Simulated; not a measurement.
**KCoF3: parallel and opposed starts**

Aim: find out whether KCoF3 carries moments, and which collinear order costs least.

Program: an electronic-structure code. Level of theory: PBEsol with U = 2.1 eV on Co d; plane-wave spin-polarised DFT, collinear, default PAW files, self-consistent single point. Results are calculated unless marked as measured.

### Step 1. Starting point

Symmetry: Pm-3m, No. 221, cubic system. Conventional cell: a = 4.071 Å, b = 4.071 Å, c = 4.071 Å, α = 90.00°, β = 90.00°, γ = 90.00°. K has 12 F at 2.88 Å nearest. Co has 6 F at 2.04 Å nearest. F has 2 Co at 2.04 Å and 4 K at 2.88 Å nearest. Farther neighbours and most contacts between anions are not listed.

### Step 2. Start 1: ferro +

The density is converged from the given moments; the state reached depends on that start.

All moments start parallel, the simplest order.

input.yaml reads:

```yaml
crystal:
  lattice:
    - [4.071, 0.0, 0.0]
    - [0.0, 4.071, 0.0]
    - [0.0, 0.0, 4.071]
  atoms:
    - { symbol: K, position: [0.0, 0.0, 0.0] }
    - { symbol: Co, position: [0.5, 0.5, 0.5], spin: 3.0 }
    - { symbol: F, position: [0.0, 0.5, 0.5] }
    - { symbol: F, position: [0.5, 0.0, 0.5] }
    - { symbol: F, position: [0.5, 0.5, 0.0] }
magnetization:
  spin_polarized: true
kpoints:
  mp_grid: { grid: [8, 8, 8] }
hamiltonian:
  xc: pbesol
  hubbard:
    sites: [{ species: Co, l: d, u_eff: 2.1 }]
    projectors: ortho-atomic
scf:
  occupations: { method: fermi_dirac, width: 0.1 }
checkpoint:
  write: ground.run
  compress: false
  write_wavefunctions: false
  write_every: 100000
```

Launch:

```console
$ dft run input.yaml --threads 4 --pin off --max-ram 8192MiB --backend cpu --events-out ev --progress --plain --runs-dir out
```

Numbers of over 12 decimals in the logs are rounded to 6 here.

Log:

```text
Engine: dft, aarch64-unknown-linux-gnu
Pseudopotentials: kind: paw
Pseudopotential: K, paw, valence charge 9, recommended cutoff 420 eV (normal), K.paw
Pseudopotential: Co, paw, valence charge 17, recommended cutoff 420 eV (normal), Co.paw
Pseudopotential: F, paw, valence charge 7, recommended cutoff 420 eV (normal), F.paw
Functional definition: PBEsol
  exchange = pbesol_x
  correlation = pbesol_c
Crystal: 5 atoms, lattice volume = 67.469 Å³
Basis set: ecut = 420 eV, 1357 PW (Γ)
Bands: 30, of which v1, the nominal top of the filled ones, is band 24 counted from 1 (23 counted from 0)
Symmetry: 48 space group operations
Space group: Pm-3m (ITA 221), of the structure as read, at distance tolerance 4.1e-5 Å
Magnetic group: BNS 221.92 (UNI 1594), of the structure as read, at distance tolerance 4.1e-5 Å
k-points: 35 of 512
Non-local potential: K, projectors of the file, l = 0: 3, l = 1: 2, l = 2: 2
Non-local potential: Co, projectors of the file, l = 0: 3, l = 1: 2, l = 2: 3, l = 3: 1
Non-local potential: F, projectors of the file, l = 0: 2, l = 1: 2, l = 2: 1
PAW form: soft (Blöchl's): semilocal exchange-correlation on the pseudo side does not see the compensation charge
PAW frozen core: K, regenerated for the run's functional, and the local potential with it (the file was generated under x = pbe(κ = 0.804, μ = 0.219515), c = pbe(β = 0.066725))
PAW frozen core: Co, regenerated for the run's functional, and the local potential with it (the file was generated under x = pbe(κ = 0.804, μ = 0.219515), c = pbe(β = 0.066725))
PAW frozen core: F, regenerated for the run's functional, and the local potential with it (the file was generated under x = pbe(κ = 0.804, μ = 0.219515), c = pbe(β = 0.066725))
PAW one-centre angular grid: K, 110 points (default); XC on 64 Gauss nodes
PAW one-centre angular grid: Co, 590 points (default); XC on 64 Gauss nodes
PAW one-centre angular grid: F, 110 points (default); XC on 64 Gauss nodes
Initial density: superposition of atomic densities (chi_scale 0.1, normalization cell, long waves kept (reshape's long-wave potential 0.00 eV rms))
Starting moments: Σ|m| = 3 μB on 1 of 5 sites
Initial wavefunctions: pseudopotential atomic-orbital guess
Functional: x = pbesol(κ = 0.804, μ = 0.123457), c = pbesol(β = 0.046)
SCF iter   1: F=—  HF=-9032.880638 eV  |F-HF|=—  |Δ(HF+E_count)|=         —  Δρ=4.21e-1 (↑1.62e-1 ↓4.21e-1)  dr2=1.69e2  dr2_m=1.47e1  M=0.529 μB ∫|m|=0.551 μB  β_m=0.30  ethr=3.10e-3  ⟨swp⟩=6.3  Hψ=9059  notcnv=0
preconditioner: auto → Kerker (q_TF=auto, 2.569 Å⁻¹)  [metal: Δε(μ)=0.005 eV  Ē_g=14.163 eV  σ=0.100 eV  W_gap=0.01  n_scr=18 (ndim 8)  ℏωp=27.5 eV  f_vac=0.014  D(μ)=7.46/eV (n_scr^D=92)]
spin=Collinear: Kerker preconditioning applied to the charge; magnetization (m = ρ↑ − ρ↓) channel mixes plain (no charge-response kernel on spin).
SCF iter   2: F=—  HF=-9012.421361 eV  |F-HF|=—  |Δ(HF+E_count)|=    2.05e1  Δρ=1.07e-1 (↑4.40e-2 ↓1.07e-1)  dr2=4.23e0  dr2_m=1.47e0  M=2.984 μB ∫|m|=2.987 μB  β_m=1.00  ethr=3.10e-3  ⟨swp⟩=3.6  Hψ=5541  notcnv=0  defer=70
SCF iter   3: F=—  HF=-9011.171511 eV  |F-HF|=—  |Δ(HF+E_count)|=    1.25e0  Δρ=3.53e-2 (↑3.17e-2 ↓3.53e-2)  dr2=1.41e0  dr2_m=1.02e-2  M=2.994 μB ∫|m|=3.001 μB  β_m=1.00  ethr=3.10e-3  ⟨swp⟩=2.6  Hψ=4811  notcnv=0  defer=59
SCF iter   4: F=—  HF=-9011.568679 eV  |F-HF|=—  |Δ(HF+E_count)|=   3.97e-1  Δρ=1.56e-2 (↑1.56e-2 ↓1.31e-2)  dr2=5.06e-1  dr2_m=4.52e-3  M=2.993 μB ∫|m|=3.002 μB  β_m=0.30  ethr=2.99e-3  ⟨swp⟩=3.1  Hψ=4929  notcnv=0  defer=67
Mixer restart at iter 4: flushing history
spin-set hold released at iteration 4 (site moments contracting): the magnetisation degrees of freedom join the quasi-Newton model from the next iteration; the mixer history was flushed
SCF iter   5: F=—  HF=-9011.600126 eV  |F-HF|=—  |Δ(HF+E_count)|=   3.14e-2  Δρ=7.87e-3 (↑6.31e-3 ↓7.87e-3)  dr2=1.75e-1  dr2_m=6.56e-3  M=2.999 μB ∫|m|=3.014 μB  β_m=0.46  ethr=1.08e-3  ⟨swp⟩=2.2  Hψ=4234  notcnv=0  defer=70
SCF iter   6: F=—  HF=-9011.770480 eV  |F-HF|=—  |Δ(HF+E_count)|=   1.70e-1  Δρ=6.62e-3 (↑4.33e-3 ↓6.62e-3)  dr2=1.10e-1  dr2_m=3.27e-3  M=3.000 μB ∫|m|=3.018 μB  β_m=0.73  ethr=3.73e-4  ⟨swp⟩=2.2  Hψ=3234  notcnv=0  defer=71
SCF iter   7: F=—  HF=-9011.793927 eV  |F-HF|=—  |Δ(HF+E_count)|=   2.34e-2  Δρ=1.93e-3 (↑1.91e-3 ↓1.93e-3)  dr2=2.23e-2  dr2_m=2.30e-5  M=3.000 μB ∫|m|=3.021 μB  β_m=0.86  ethr=2.34e-4  ⟨swp⟩=2.9  Hψ=4023  notcnv=0  defer=74
SCF iter   8: F=—  HF=-9011.789444 eV  |F-HF|=—  |Δ(HF+E_count)|=   4.48e-3  Δρ=1.70e-3 (↑1.15e-3 ↓1.70e-3)  dr2=6.56e-3  dr2_m=1.19e-4  M=3.000 μB ∫|m|=3.020 μB  β_m=0.93  ethr=4.75e-5  ⟨swp⟩=2.4  Hψ=3582  notcnv=0  defer=71
SCF iter   9: F=—  HF=-9011.787786 eV  |F-HF|=—  |Δ(HF+E_count)|=   1.66e-3  Δρ=8.98e-4 (↑8.98e-4 ↓8.45e-4)  dr2=1.28e-3  dr2_m=1.37e-6  M=3.000 μB ∫|m|=3.020 μB  β_m=0.86  ethr=1.40e-5  ⟨swp⟩=2.4  Hψ=3700  notcnv=0  defer=70
[...]
SCF 1 converged in 14 iterations: F = -9011.787331 eV  dr2 = 3.58e-9
  greatest PAW one-centre occupation: 1.004 electrons in one spin orbital (limit 2), on the Co atom at site 1 (counted from 0), in its partial waves of l = 1
Symmetry: 12 space group operations
k-points: 65 of 512
Initial density: read from a saved state, or passed on in memory by an earlier SCF of this step, an earlier step, the calling program or the single point that the run made first
Starting moments: Σ|m| = 3 μB on 1 of 5 sites; this step starts from the density that it was given
[...]
preconditioner: auto → Resta (q_TF=auto, 2.569 Å⁻¹)  ε∞=4.1  [insulator: Δε(μ)=1.120 eV  Ē_g=16.063 eV  σ=0.100 eV  W_gap=0.99  n_scr=18 (ndim 8)  ℏωp=28.2 eV  f_vac=0.066  D(μ)=0.01/eV (n_scr^D=0)  ε∞_Penn≈4.1]
spin=Collinear: Resta preconditioning applied to the charge; magnetization (m = ρ↑ − ρ↓) channel mixes plain (no charge-response kernel on spin).
[...]
SCF iter   7: F=-9012.260082 eV  HF=-9012.260082 eV  |F-HF|=1.54e-9  |Δ(HF+E_count)|=  6.00e-11  Δρ=1.62e-6 (↑1.45e-6 ↓1.62e-6)  dr2=1.84e-9  dr2_m=1.86e-10  M=3.000 μB ∫|m|=3.023 μB  ethr=3.88e-12  ⟨swp⟩=1.2  Hψ=13920  notcnv=0
SCF 2 converged in 7 iterations: F = -9012.260082 eV  dr2 = 1.84e-9
iter 1 solved again at ethr=2.46e-7 eV; its pass at ethr=3.10e-3 eV (dr2=1.16e-4 eV) is discarded
SCF iter   1: F=—  HF=-9012.260079 eV  |F-HF|=—  |Δ(HF+E_count)|=         —  Δρ=1.76e-6 (↑1.61e-6 ↓1.76e-6)  dr2=2.54e-9  dr2_m=2.45e-10  M=3.000 μB ∫|m|=3.023 μB  β_m=0.30  ethr=2.46e-7  ⟨swp⟩=3.0  Hψ=26293  notcnv=0
eigensolver tolerance schedule: the retry pair's looser diagonalisation over-reported the residual by 45538.12 of it (diagonalisation noise at an unbounded share of the residual, at the tolerance the schedule requests for it); recorded, not acted on — ethr = c·dr2/N_el stays at c = 1.0e-1
preconditioner: auto → Resta (q_TF=auto, 2.569 Å⁻¹)  ε∞=4.1  [insulator: Δε(μ)=1.517 eV  Ē_g=16.080 eV  σ=0.100 eV  W_gap=1.00  n_scr=18 (ndim 8)  ℏωp=28.2 eV  f_vac=0.066  D(μ)=0.00/eV (n_scr^D=0)  ε∞_Penn≈4.1]
spin=Collinear: Resta preconditioning applied to the charge; magnetization (m = ρ↑ − ρ↓) channel mixes plain (no charge-response kernel on spin).
SCF iter   2: F=—  HF=-9012.260082 eV  |F-HF|=—  |Δ(HF+E_count)|=   3.10e-6  Δρ=1.03e-6 (↑6.09e-7 ↓1.03e-6)  dr2=3.39e-10  dr2_m=1.37e-10  M=3.000 μB ∫|m|=3.023 μB  β_m=0.38  ethr=5.41e-12  ⟨swp⟩=6.3  Hψ=15947  notcnv=0
SCF iter   3: F=-9012.260082 eV  HF=-9012.260082 eV  |F-HF|=1.38e-10  |Δ(HF+E_count)|=  1.58e-10  Δρ=7.70e-7 (↑2.53e-7 ↓7.70e-7)  dr2=1.09e-10  dr2_m=9.36e-11  M=3.000 μB ∫|m|=3.023 μB  ethr=1.00e-12  ⟨swp⟩=1.0  Hψ=10606  notcnv=0
SCF 3 converged in 3 iterations: F = -9012.260082 eV  dr2 = 1.09e-10
Symmetry: 4 space group operations
k-points: 150 of 512
Initial wavefunctions: those read from a saved state, or passed on in memory by an earlier step or the calling program
iter 1 solved again at ethr=1.00e-12 eV; its pass at ethr=2.13e-6 eV (dr2=1.09e-10 eV) is discarded
SCF iter   1: F=—  HF=-9012.260082 eV  |F-HF|=—  |Δ(HF+E_count)|=         —  Δρ=7.70e-7 (↑2.53e-7 ↓7.70e-7)  dr2=1.09e-10  dr2_m=9.37e-11  M=3.000 μB ∫|m|=3.023 μB  ethr=1.00e-12  ⟨swp⟩=1.0  Hψ=44170  notcnv=0
spin=Collinear: Resta preconditioning applied to the charge; magnetization (m = ρ↑ − ρ↓) channel mixes plain (no charge-response kernel on spin).
SCF iter   2: F=—  HF=-9012.256382 eV  |F-HF|=—  |Δ(HF+E_count)|=   3.70e-3  Δρ=1.30e-3 (↑8.50e-4 ↓1.30e-3)  dr2=1.74e-3  dr2_m=6.51e-5  M=3.000 μB ∫|m|=3.023 μB  ethr=2.13e-6  ⟨swp⟩=1.0  Hψ=39473  notcnv=0
SCF iter   3: F=—  HF=-9012.258405 eV  |F-HF|=—  |Δ(HF+E_count)|=   2.02e-3  Δρ=3.94e-4 (↑2.30e-4 ↓3.94e-4)  dr2=6.28e-5  dr2_m=1.94e-5  M=3.000 μB ∫|m|=3.023 μB  ethr=2.13e-6  ⟨swp⟩=1.0  Hψ=25980  notcnv=0
SCF iter   4: F=—  HF=-9012.260078 eV  |F-HF|=—  |Δ(HF+E_count)|=   1.67e-3  Δρ=7.52e-5 (↑5.10e-5 ↓7.52e-5)  dr2=4.08e-6  dr2_m=6.19e-7  M=3.000 μB ∫|m|=3.023 μB  ethr=4.20e-7  ⟨swp⟩=1.0  Hψ=19534  notcnv=0
an SCF along what the orbitals of the run's state read of its open shells (or to have them read: on a GPU, or by another smearing), with 44 of the crystal's symmetry operations given up (150 k-points in place of 35), reached no lower state that the run goes on to. This is no proof of a minimum
SCF converged after 3 iterations
Magnetization: 3.0000 μB (25.0000 up, 22.0000 down)
Absolute magnetization: 3.0211 μB (∫|ρ↑−ρ↓|, with the PAW one-centre terms)
Spin contamination: 0.0030 ħ² per cell (⟨S²⟩ above its minimum at these occupations)
Per-site moments (μB) at R_I (Å): [(-0.000655228, 1.187436), (2.595785, 0.83964375), (0.068330, 0.83964375), (0.068330, 0.83964375), (0.068330, 0.83964375)]
Free energy (F): -9012.260082 eV
Harris-Foulkes:  -9012.260082 eV  (|F-HF|=1.38e-10)
Internal energy: -9012.259995 eV  (E = F + TS)
E sigma→0 (E₀):  -9012.260039 eV
Entropy (-TS):   -0.000087 eV (-0.017 meV/atom)
Fermi energy:    6.910484 eV
--- Per-component energies (eV) ---
  E_band       = -604.941994
  E_kinetic    = 1312.048369
  E_local      = -6442.660609  (includes V_loc(G=0)·N_el)
  E_nonlocal   = 705.167231
  E_hartree    = 2605.806162
  E_xc         = -522.162396
  E_vxc        = -665.821284  (∫ρ·V_xc dr)
  E_hubbard    = 0.282141  (on-site DFT+U / exact-exchange correction)
  E_vhub       = -7.058501  (the Hubbard potential's part of the band-sum identity)
  E_paw        = -2829.452303  (= ΣΔE_a)
  E_vpaw       = -718.236102  (= ΣTr[D̂ρ^β])
  E_aug_tail   = 0.006616  (compensation charges beyond the density's cutoff)
  E_ewald      = -3841.718838
  E_core_change = 0.423632  (= ΣΔE_core)
  E_smearing   = -0.000087  (= −TS)
  E_closure    = 0.000000  (closes the sum)
  Σ components = -9012.260082   (vs F -9012.260082, Δ=0.00e0)
--- Band table (eV; the first three rows and the last of 130) ---
  k-point 0 ↑: bands = [... 20 lower, 2.7462, 2.9131, 2.9131, 3.3999, 3.3999, 9.3234, 13.2511, 13.2511, ... 2 higher]
  k-point 1 ↑: bands = [... 20 lower, 2.7410, 2.9174, 3.4023, 3.5094, 3.6166, 9.6082, 13.3791, 13.3919, ... 2 higher]
  k-point 2 ↑: bands = [... 20 lower, 2.7843, 2.9193, 3.6801, 3.9565, 3.9798, 10.3802, 13.6234, 13.6991, ... 2 higher]
  k-point 64 ↓: bands = [... 20 lower, 6.0996, 6.0996, 8.3583, 9.9973, 9.9973, 13.3226, 13.3399, 13.3399, ... 2 higher]
Occupation matrices written to <dir>
```

Elapsed: 94 s, on 4 threads of Arm Neoverse N1, shared host; peak memory 1.7 GiB.

In the SCF lines HF is the Harris–Foulkes energy and dr2 the Hartree energy of the density residual, in eV; the loop may stop once dr2 is under the threshold and the program's other checks hold. Hψ counts applications of the Hamiltonian.

Site moment by atom:

| atom | site moment (μB) |
| --- | --- |
| K1 | 0.00 |
| Co2 | 2.60 |
| F3 | 0.07 |
| F4 | 0.07 |
| F5 | 0.07 |

The run ends ferromagnetic, with moments up to 2.60 μB.

### Step 3. Start 2: antiferro q=(1/2,1/2,1/2) +−

Wavevectors q are in fractions of the reciprocal vectors of the first cell as typed.

Opposed moments come next; the k mesh has the same density, so that energies compare.

To compare like with like, the orbital state of the lowest run so far is carried over.

This order needs a doubled cell of 10 atoms.

input.yaml reads:

```yaml
crystal:
  lattice:
    - [8.142, 0.0, 0.0]
    - [4.071, 4.071, 0.0]
    - [4.071, 0.0, 4.071]
  atoms:
    - { symbol: K, position: [0.0, 0.0, 0.0] }
    - { symbol: K, position: [0.5, 0.0, 0.0] }
    - { symbol: Co, position: [0.75, 0.5, 0.5], spin: 3.0 }
    - { symbol: Co, position: [0.25, 0.5, 0.5], spin: -3.0 }
    - { symbol: F, position: [0.5, 0.5, 0.5] }
    - { symbol: F, position: [0.0, 0.5, 0.5] }
    - { symbol: F, position: [0.0, 0.0, 0.5] }
    - { symbol: F, position: [0.5, 0.0, 0.5] }
    - { symbol: F, position: [0.0, 0.5, 0.0] }
    - { symbol: F, position: [0.5, 0.5, 0.0] }
magnetization:
  spin_polarized: true
kpoints:
  mp_grid: { grid: [4, 8, 8] }
hamiltonian:
  xc: pbesol
  hubbard:
    occupation_matrices:
      a1_more:
        matrix:
          - [0.9965, 0.0, 0.0, 0.0, 0.0]
          - [0.0, 0.998, 0.0, 0.0, 0.0]
          - [0.0, 0.0, 0.998, 0.0, 0.0]
          - [0.0, 0.0, 0.0, 0.9965, 0.0]
          - [0.0, 0.0, 0.0, 0.0, 0.998]
      a1_less:
        matrix:
          - [0.1482, 0.0698, 0.0698, 0.0, -0.1396]
          - [0.0698, 0.6577, -0.3033, 0.1209, -0.3033]
          - [0.0698, -0.3033, 0.6577, -0.1209, -0.3033]
          - [0.0, 0.1209, -0.1209, 0.1482, 0.0]
          - [-0.1396, -0.3033, -0.3033, 0.0, 0.6577]
    sites:
      - { site: 2, l: d, u_eff: 2.1, starting_ns: [{ spin: up, occupation_matrix: a1_more }, { spin: down, occupation_matrix: a1_less }] }
      - { site: 3, l: d, u_eff: 2.1, starting_ns: [{ spin: up, occupation_matrix: a1_less }, { spin: down, occupation_matrix: a1_more }] }
    projectors: ortho-atomic
scf:
  occupations: { method: fermi_dirac, width: 0.1 }
  lower_state_search: "off"
checkpoint:
  write: ground.run
  compress: false
  write_wavefunctions: false
  write_every: 100000
```

Log:

```text
Warning: crystal.symmetry: narrowed to the stabiliser of the occupation matrices — unitary ops 48 → 4, anti-unitary 48 → 4; lowered by the specified shells (site 2, l: d), (site 3, l: d); largest admitted image defect 8.9e-16, smallest excluded 2.9e-6 — at a rounding scale rather than a splitting's, so precision (not physics) most likely lowered the group: (i) a fixed point transcribed at too few decimals — re-emit the block at full precision (to 7 decimals or more, rounded to nearest) from a symmetrised source (a converged report's `n_mat` / `n_mat_spinor`) (of a frozen-density pass: in the run whose state it reads); [rest of the remark cut]
[...]
Crystal: 10 atoms, lattice volume = 134.938 Å³
Basis set: ecut = 420 eV, 2685 PW (Γ)
Bands: 60, of which v1, the nominal top of the filled ones, is band 47 counted from 1 (46 counted from 0)
Symmetry: 4 space group operations
k-points: 78 of 256
[...]
Starting moments: Σ|m| = 6 μB on 2 of 10 sites
[...]
SCF iter   1: F=—  HF=-18064.415433 eV  |F-HF|=—  |Δ(HF+E_count)|=         —  Δρ=3.17e-1 (↑3.17e-1 ↓3.17e-1)  dr2=3.32e2  dr2_m=2.90e1  M=0.000 μB ∫|m|=0.494 μB  β_m=0.30  ethr=3.10e-3  ⟨swp⟩=6.9  Hψ=19252  notcnv=0  defer=93
[...]
SCF iter  12: F=-18024.700908 eV  HF=-18024.700908 eV  |F-HF|=2.30e-8  |Δ(HF+E_count)|=   3.95e-8  Δρ=1.59e-6 (↑1.59e-6 ↓1.59e-6)  dr2=1.51e-8  dr2_m=3.68e-10  M=0.000 μB ∫|m|=5.637 μB  ethr=1.06e-10  ⟨swp⟩=3.0  Hψ=10608  notcnv=0
SCF 1 converged in 12 iterations: F = -18024.700908 eV  dr2 = 1.51e-8
[...]
SCF converged after 12 iterations
Magnetization: 0.0000 μB (47.0000 up, 47.0000 down)
Absolute magnetization: 5.6347 μB (∫|ρ↑−ρ↓|, with the PAW one-centre terms)
[...]
Per-site moments (μB) at R_I (Å): [(-1.332084751283876e-16, 1.187436), (1.331952269550508e-16, 1.187436), (2.540391, 0.839644), (-2.540391, 0.83964375), (2.0376330474926904e-16, 0.839644), (-8.686553985927601e-17, 0.83964375), (5.1425473880831854e-17, 0.83964375), (-5.138670750810191e-17, 0.83964375), (-5.418325631637994e-17, 0.83964375), (5.4144524465529347e-17, 0.83964375)]
Free energy (F): -18024.700908 eV
[...]
Internal energy: -18024.700839 eV  (E = F + TS)
E sigma→0 (E₀):  -18024.700874 eV
Entropy (-TS):   -0.000069 eV (-0.007 meV/atom)
Fermi energy:    6.961763 eV
[...]
--- Specified on-site occupations, and those of the state reported ---
  electrons in the specified blocks: 14.5130 specified, 14.5725 found
  site 3 (l=d) ↑: largest change of an orbital's occupation 0.0204; electrons 2.2695 specified, 2.3072 found; spectral distance 0.0263
  site 2 (l=d) ↓: largest change of an orbital's occupation 0.0204; electrons 2.2695 specified, 2.3072 found; spectral distance 0.0263
[...]
Occupation matrices written to <dir>
```

Wall time 22 s (4 threads); peak memory 1.2 GiB; 84 s of CPU time.

Site moment by atom:

| atom | site moment (μB) |
| --- | --- |
| K1 | 0.00 |
| K2 | 0.00 |
| Co3 | 2.54 |
| Co4 | -2.54 |
| F5 | 0.00 |
| F6 | 0.00 |
| F7 | 0.00 |
| F8 | 0.00 |
| F9 | 0.00 |
| F10 | 0.00 |

The run ends antiferromagnetic, with moments up to 2.54 μB, 18.1 meV an atom below the first run in free energy.

(Continued in part 2 of 2.)

[Logs and program files are shortened in this print: banners, set-up blocks, solver, clock and traceback lines can be left out without a mark of their own.]

[Logs are printed without paths, hosts, clocks, repeated set-up lines and the standing remarks that a program may print on its own settings, such as how far it seeks lower states.]

[Hosts, paths, dates, database ids (printed as entryN), source tags and the programs' standing remarks are cut or masked in the printed files.]

[Where a cell is said to come from a database of computed structures, the database is the Materials Project.]
